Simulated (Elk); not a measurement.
# TaN: what the settings do to the optical spectrum

How far do the settings move the optical read-outs of TaN?

Program: Elk 11.2.3 (patched build). Level of theory: DFT, LDA, all-electron APW+lo, Dirac cores, scalar-relativistic bands, independent-particle optical response without local fields. Results are calculated unless marked as measured.

**1. Starting point**

It takes space group Fm-3m (No. 225, cubic). The conventional cell has a = 4.358 Å, b = 4.358 Å, c = 4.358 Å, α = 90.00°, β = 90.00°, γ = 90.00°. Nearest to Ta lie 6 N at 2.18 Å. Nearest to N lie 6 Ta at 2.18 Å. Farther neighbours and most contacts between anions are not listed.

As a file:

```cif
data_structure
_symmetry_space_group_name_H-M 'Fm-3m'
_symmetry_Int_Tables_number 225
_cell_length_a 4.3580
_cell_length_b 4.3580
_cell_length_c 4.3580
_cell_angle_alpha 90.000
_cell_angle_beta 90.000
_cell_angle_gamma 90.000
_cell_volume 82.77
loop_
_atom_site_label
_atom_site_type_symbol
_atom_site_symmetry_multiplicity
_atom_site_Wyckoff_symbol
_atom_site_fract_x
_atom_site_fract_y
_atom_site_fract_z
_atom_site_occupancy
Ta1 Ta 4 b 0.50000 0.00000 0.00000 1
N1 N 4 a 0.00000 0.00000 0.00000 1
```

**2. Ground state**

First the ground state: is it a metal or has it a gap?

This step: DFT, LDA, all-electron APW+lo, Dirac cores, scalar-relativistic bands, ground state (Elk 11.2.3 (patched build)).

The input, elk.in:

```
tasks
  0
  120

xctype
  3

nempty
  12

lorbcnd
  .true.

rgkmax
  7.0

swidth
  0.0018375

maxscl
  100

epsengy
  1e-05

sppath
  './'

avec
  0.000000000000 4.117713225560 4.117713225560
  4.117713225560 0.000000000000 4.117713225560
  4.117713225560 4.117713225560 0.000000000000

atoms
  2
  'Ta.in'
  1
  0.500000000000 0.500000000000 0.500000000000   0.000 0.000 0.000
  'N.in'
  1
  0.000000000000 0.000000000000 0.000000000000   0.000 0.000 0.000

ngridk
  12 12 12
```

On the command line:

```sh
$ OMP_NUM_THREADS=4 elk
```

Numbers of over 12 decimals in the logs are rounded to 6 here.

The log of the run:

```text
┌─────────────────────────┐
│ Elk code version 11.2.3 │
└─────────────────────────┘

All units are atomic (Hartree, Bohr, etc.)

┌─────────────────────────────────────────────────┐
│ Ground-state run starting from atomic densities │
└─────────────────────────────────────────────────┘

Lattice vectors :
   0.000000000       4.117713226       4.117713226
   4.117713226       0.000000000       4.117713226
   4.117713226       4.117713226       0.000000000

Reciprocal lattice vectors :
 -0.7629459560      0.7629459560      0.7629459560
[...]
Charges :
 core                        :    48.00000000
 valence                     :    32.00000000
 interstitial                :    2.951098686
 muffin-tins (core leakage)
  species : 1 (Ta)
   atom 1                    :    71.03598938     ( -0.2629689860E-05)
  species : 2 (N)
   atom 1                    :    6.012911936     ( -0.2418525573E-05)
 total in muffin-tins        :    77.04890131
 total calculated charge     :    79.99940961
 total charge                :    80.00000000
 error                       :   0.5903926160E-03

┌──────────────────────────────┐
│ Self-consistent loop stopped │
└──────────────────────────────┘

Wrote STATE.OUT
[key lines of the parts left out:]
total energy                :     -15671.372404353
```

It took 10 s on 4 threads of Arm Neoverse V1, shared host; peak memory 0.07 GiB.

Read-outs, printed or worked out from the files:

- total energy: -15671 Ha
- Fermi energy: 15.87 eV
- DOS at the Fermi level: 1.141 states/eV/cell

There are states at the Fermi level within the smearing, so the occupations stay smeared and the carriers get a Drude term.

**3. Independent particles**

With the density converged, the vertical transitions are summed over the zone.

This step: DFT, LDA, all-electron APW+lo, Dirac cores, scalar-relativistic bands, independent-particle optical response without local fields (Elk 11.2.3 (patched build)).

elk.in, as its differences from that of step 2:

```diff
@@ -1,4 +1,9 @@
 tasks
-  0
-  120
+  121
+
+optcomp
+  1 1
+
+intraband
+  .true.
 
@@ -17,9 +22,7 @@
 swidth
-  0.0018375
+  0.0055124
 
-maxscl
-  100
-
-epsengy
-  1e-05
+wplot
+  400 100 0
+  0.0 0.58799
```

On the command line:

```sh
$ OMP_NUM_THREADS=4 elk
```

The log of the run:

```text
┌─────────────────────────────────┐
│ Elk code version 11.2.3 started │
└─────────────────────────────────┘

┌────────────────────┐
│ Current task : 121 │
└────────────────────┘
Info(checkmt): changed muffin-tin radius of species 1 (Ta) from   2.8000 to   2.4760
Info(checkmt): changed muffin-tin radius of species 2 (N) from   1.8000 to   1.5917

Info(findsymcrys): atomic basis shift (lattice) :
  0.5000000000      0.5000000000      0.5000000000
See GEOMETRY.OUT for new atomic positions

Info(dielectric):
 dielectric tensor written to EPSILON_ij.OUT
 optical conductivity written to SIGMA_ij.OUT
 plasma frequency written to PLASMA_ij.OUT
 for components
  i = 1, j = 1

┌──────────────────┐
│ Elk code stopped │
└──────────────────┘
```

Run time: 2.6 s. Hardware: 4 threads; peak memory 0.04 GiB; 10 s of CPU time.

Numbers from this step:

```
Drude plasma energy, first axis : 10.42 eV
```

Sum at mesh points, not converged in k. Im ε, E ∥ x against photon energy; read off at these points:

| photon energy (eV) | Im ε, E ∥ x |
| --- | --- |
| 0.5 | 276 |
| 1.0 | 35.6 |
| 1.5 | 14.7 |
| 2.0 | 8.64 |
| 2.5 | 5.41 |
| 3.0 | 3.14 |
| 3.5 | 2.48 |
| 4.0 | 3.69 |
| 4.5 | 3.86 |
| 5.0 | 4.29 |
| 5.5 | 6.43 |
| 6.0 | 5.72 |
| 6.5 | 7.64 |
| 7.0 | 6.43 |
| 7.5 | 6.38 |
| 8.0 | 6.85 |
| 8.5 | 7.53 |
| 9.0 | 6.64 |
| 9.5 | 7.09 |
| 10.0 | 6.08 |
| 10.5 | 5.86 |
| 11.0 | 6.52 |
| 11.5 | 6.04 |
| 12.0 | 5.44 |
| 12.5 | 4.95 |
| 13.0 | 2.72 |
| 13.5 | 2.55 |
| 14.0 | 2.25 |
| 14.5 | 1.91 |
| 15.0 | 1.69 |
| 15.5 | 1.52 |

**4. Ground state with PBE**

The potential changes, so the ground state is converged anew from the last density.

This step: DFT, PBE, all-electron APW+lo, Dirac cores, scalar-relativistic bands, ground state (Elk 11.2.3 (patched build)).

elk.in, as its differences from that of step 3:

```diff
@@ -1,12 +1,7 @@
 tasks
-  121
-
-optcomp
-  1 1
-
-intraband
-  .true.
+  1
+  120
 
 xctype
-  3
+  20
 
@@ -22,7 +17,9 @@
 swidth
-  0.0055124
+  0.0018375
 
-wplot
-  400 100 0
-  0.0 0.58799
+maxscl
+  100
+
+epsengy
+  1e-05
```

On the command line:

```sh
$ OMP_NUM_THREADS=4 elk
```

The log of the run:

```text
            :     -1564.6485399175
 electron-nuclear            :     -36048.117087543
 Hartree                     :      4675.1032475196
 Madelung                    :     -19571.808217806
 xc potential                :     -420.98655870241
 exchange                    :     -319.79721294109
 correlation                 :     -4.693191
 electron entropic           :    -0.33445139883616E-03
 total energy                :     -15677.966785657

Density of states at Fermi energy :    31.04049973
 (states/Hartree/unit cell)

[...]
Charges :
 core                        :    48.00000000
 valence                     :    32.00000000
 interstitial                :    2.960349650
 muffin-tins (core leakage)
  species : 1 (Ta)
   atom 1                    :    71.00447658     (  0.1932913392E-05)
  species : 2 (N)
   atom 1                    :    6.035173770     (  0.1464899839E-05)
 total in muffin-tins        :    77.03965035
 total calculated charge     :    79.99937998
 total charge                :    80.00000000
 error                       :   0.6200167822E-03

┌──────────────────────────────┐
│ Self-consistent loop stopped │
└──────────────────────────────┘

Wrote STATE.OUT
[key lines of the parts left out:]
total energy                :     -15680.931292001
```

The job ended after 15 s (4 threads; peak memory 0.1 GiB; 47 s of CPU time).

This step gave:

```
total energy           : -15681 Ha
Fermi energy           : 16.23 eV
DOS at the Fermi level : 1.113 states/eV/cell
```

**5. Functional PBE**

The cell stays as it is, so only the potential changes with the functional.

This step: DFT, PBE, all-electron APW+lo, Dirac cores, scalar-relativistic bands, independent-particle optical response without local fields (Elk 11.2.3 (patched build)).

elk.in, as its differences from that of step 4:

```diff
@@ -1,4 +1,9 @@
 tasks
-  1
-  120
+  121
+
+optcomp
+  1 1
+
+intraband
+  .true.
 
@@ -17,9 +22,7 @@
 swidth
-  0.0018375
+  0.0055124
 
-maxscl
-  100
-
-epsengy
-  1e-05
+wplot
+  400 100 0
+  0.0 0.58799
```

On the command line:

```sh
$ OMP_NUM_THREADS=4 elk
```

The log of the run:

```text
┌─────────────────────────────────┐
│ Elk code version 11.2.3 started │
└─────────────────────────────────┘

Info(readinput): the functional depends on the density's gradient
 muffin-tin radial points multiplied by    2.00000
 (not where nrmtscf is given)

┌────────────────────┐
│ Current task : 121 │
└────────────────────┘
Info(checkmt): changed muffin-tin radius of species 1 (Ta) from   2.8000 to   2.4760
Info(checkmt): changed muffin-tin radius of species 2 (N) from   1.8000 to   1.5917

Info(findsymcrys): atomic basis shift (lattice) :
  0.5000000000      0.5000000000      0.5000000000
See GEOMETRY.OUT for new atomic positions

Info(dielectric):
 dielectric tensor written to EPSILON_ij.OUT
 optical conductivity written to SIGMA_ij.OUT
 plasma frequency written to PLASMA_ij.OUT
 for components
  i = 1, j = 1

┌──────────────────┐
│ Elk code stopped │
└──────────────────┘
```

It took 2.8 s on 4 threads; peak memory 0.04 GiB; 11 s of CPU time.

This step gave:

* Drude plasma energy, first axis: 10.30 eV

The runs together. Im ε against photon energy; read off at these points:

| photon energy (eV) | base run | functional PBE |
| --- | --- | --- |
| 0.5 | 276 | 279 |
| 1.0 | 35.6 | 36.0 |
| 1.5 | 14.7 | 14.4 |
| 2.0 | 8.64 | 8.76 |
| 2.5 | 5.41 | 5.56 |
| 3.0 | 3.14 | 3.29 |
| 3.5 | 2.48 | 2.45 |
| 4.0 | 3.69 | 3.85 |
| 4.5 | 3.86 | 3.69 |
| 5.0 | 4.29 | 3.98 |
| 5.5 | 6.43 | 6.49 |
| 6.0 | 5.72 | 5.65 |
| 6.5 | 7.64 | 7.19 |
| 7.0 | 6.43 | 6.58 |
| 7.5 | 6.38 | 6.59 |
| 8.0 | 6.85 | 6.79 |
| 8.5 | 7.53 | 7.51 |
| 9.0 | 6.64 | 6.73 |
| 9.5 | 7.09 | 6.86 |
| 10.0 | 6.08 | 6.03 |
| 10.5 | 5.86 | 6.12 |
| 11.0 | 6.52 | 6.22 |
| 11.5 | 6.04 | 6.05 |
| 12.0 | 5.44 | 5.80 |
| 12.5 | 4.95 | 4.70 |
| 13.0 | 2.72 | 2.80 |
| 13.5 | 2.55 | 2.36 |
| 14.0 | 2.25 | 2.04 |
| 14.5 | 1.91 | 2.07 |
| 15.0 | 1.69 | 1.69 |
| 15.5 | 1.52 | 1.41 |

The Drude plasma energy along the first axis goes from 10.4 to 10.3 eV, at 1.4 times the base run's time with the bands' step included (this step alone took 2.8 s, against 2.6 s).

**6. Ground state with TB-mBJ**

This step: DFT, mBJ, all-electron APW+lo, Dirac cores, scalar-relativistic bands, ground state (Elk 11.2.3 (patched build)).

elk.in, as its differences from that of step 5:

```diff
@@ -1,12 +1,10 @@
 tasks
-  121
-
-optcomp
-  1 1
-
-intraband
-  .true.
+  1
+  120
 
 xctype
-  20
+  100 208 12
+
+metagga
+  .true.
 
@@ -22,7 +20,9 @@
 swidth
-  0.0055124
+  0.0018375
 
-wplot
-  400 100 0
-  0.0 0.58799
+maxscl
+  100
+
+epsengy
+  1e-05
```

On the command line:

```sh
$ OMP_NUM_THREADS=4 elk
```

The log of the run:

```text
429088
 Madelung                    :     -19580.015635066
 xc potential                :     -431.21298726690
 exchange                    :      0.000000
 correlation                 :      0.000000
 electron entropic           :    -0.32881117098362E-03
 total energy                :     -15349.842003217

Density of states at Fermi energy :    30.25315734
 (states/Hartree/unit cell)

Estimated indirect band gap :   0.2263244437E-02
 from k-point 70 to k-point 10
Estimated direct band gap   :   0.2828930490E-02
 at k-point 10

[...]
valence                     :    32.00000000
 interstitial                :    2.955351031
 muffin-tins (core leakage)
  species : 1 (Ta)
   atom 1                    :    70.93276052     (  0.2019497572E-05)
  species : 2 (N)
   atom 1                    :    6.111888447     (  0.1446085728E-05)
 total in muffin-tins        :    77.04464897
 total calculated charge     :    79.99932046
 total charge                :    80.00000000
 error                       :   0.6795381776E-03

Tran-Blaha '09 constant c :    1.270162501

┌──────────────────────────────┐
│ Self-consistent loop stopped │
└──────────────────────────────┘

Wrote STATE.OUT
[key lines of the parts left out:]
total energy                :     -15356.001937505
```

Run time: 65 s. Hardware: 4 threads; peak memory 0.21 GiB; 3.5 min of CPU time.

Numbers from this step:

| Property | Result |
| --- | --- |
| Fermi energy | 17.06 eV |
| DOS at the Fermi level | 1.077 states/eV/cell |

**7. Functional TB-mBJ**

The TB-mBJ potential is a meta-GGA potential fitted to gaps; it has no energy functional, so it serves for bands and spectra only.

This step: DFT, mBJ, all-electron APW+lo, Dirac cores, scalar-relativistic bands, independent-particle optical response without local fields (Elk 11.2.3 (patched build)).

elk.in, as its differences from that of step 6:

```diff
@@ -1,4 +1,9 @@
 tasks
-  1
-  120
+  121
+
+optcomp
+  1 1
+
+intraband
+  .true.
 
@@ -20,9 +25,7 @@
 swidth
-  0.0018375
+  0.0055124
 
-maxscl
-  100
-
-epsengy
-  1e-05
+wplot
+  400 100 0
+  0.0 0.58799
```

On the command line:

```sh
$ OMP_NUM_THREADS=4 elk
```

The log of the run:

```text
┌─────────────────────────────────┐
│ Elk code version 11.2.3 started │
└─────────────────────────────────┘

Info(readinput): parameters set by metagga option
 lmaxi : 2
 gmaxvr :    16.00000000
 nrmtscf :    3.000000000
 msmgmt : 4
 epspot :    1000000.000
 epsengy :   0.1000000000E-05
 rminall :   0.1000000000E-04

┌────────────────────┐
│ Current task : 121 │
└────────────────────┘
Info(checkmt): changed muffin-tin radius of species 1 (Ta) from   2.8000 to   2.4760
Info(checkmt): changed muffin-tin radius of species 2 (N) from   1.8000 to   1.5917

Info(findsymcrys): atomic basis shift (lattice) :
  0.5000000000      0.5000000000      0.5000000000
See GEOMETRY.OUT for new atomic positions

Info(dielectric):
 dielectric tensor written to EPSILON_ij.OUT
 optical conductivity written to SIGMA_ij.OUT
 plasma frequency written to PLASMA_ij.OUT
 for components
  i = 1, j = 1

┌──────────────────┐
│ Elk code stopped │
└──────────────────┘
```

It took 3 s on 4 threads; peak memory 0.04 GiB; 12 s of CPU time.

Read-outs, printed or worked out from the files:

| Property | Result |
| --- | --- |
| Drude plasma energy, first axis | 10.53 eV |

TB-mBJ gaps from this build of Elk lie 0.1 to 0.25 eV off published all-electron values in test cases.

The runs together. The Im ε by photon energy; read off at these points:

| photon energy (eV) | base run | functional TB-mBJ |
| --- | --- | --- |
| 0.5 | 276 | 278 |
| 1.0 | 35.6 | 35.6 |
| 1.5 | 14.7 | 14.2 |
| 2.0 | 8.64 | 7.96 |
| 2.5 | 5.41 | 5.47 |
| 3.0 | 3.14 | 3.34 |
| 3.5 | 2.48 | 2.20 |
| 4.0 | 3.69 | 2.93 |
| 4.5 | 3.86 | 2.66 |
| 5.0 | 4.29 | 3.86 |
| 5.5 | 6.43 | 3.47 |
| 6.0 | 5.72 | 4.44 |
| 6.5 | 7.64 | 6.05 |
| 7.0 | 6.43 | 4.80 |
| 7.5 | 6.38 | 6.61 |
| 8.0 | 6.85 | 6.04 |
| 8.5 | 7.53 | 7.31 |
| 9.0 | 6.64 | 7.25 |
| 9.5 | 7.09 | 6.79 |
| 10.0 | 6.08 | 7.83 |
| 10.5 | 5.86 | 7.05 |
| 11.0 | 6.52 | 5.48 |
| 11.5 | 6.04 | 6.30 |
| 12.0 | 5.44 | 5.84 |
| 12.5 | 4.95 | 4.32 |
| 13.0 | 2.72 | 4.20 |
| 13.5 | 2.55 | 2.84 |
| 14.0 | 2.25 | 2.16 |
| 14.5 | 1.91 | 1.82 |
| 15.0 | 1.69 | 1.85 |
| 15.5 | 1.52 | 1.42 |

The Drude plasma energy along the first axis goes from 10.4 to 10.5 eV, at 5.2 times the base run's time with the bands' step included (this step alone took 3 s, against 2.6 s).

[end of part 1 of 2]

[Machine, clock and banner lines and Python warnings are left out of the logs.]

[Logs are printed without paths, hosts, clocks, repeated set-up lines and the standing remarks that a program may print on its own settings, such as how far it seeks lower states.]

[Hosts, paths, dates, database ids (printed as entryN), source tags and the programs' standing remarks are cut or masked in the printed files.]
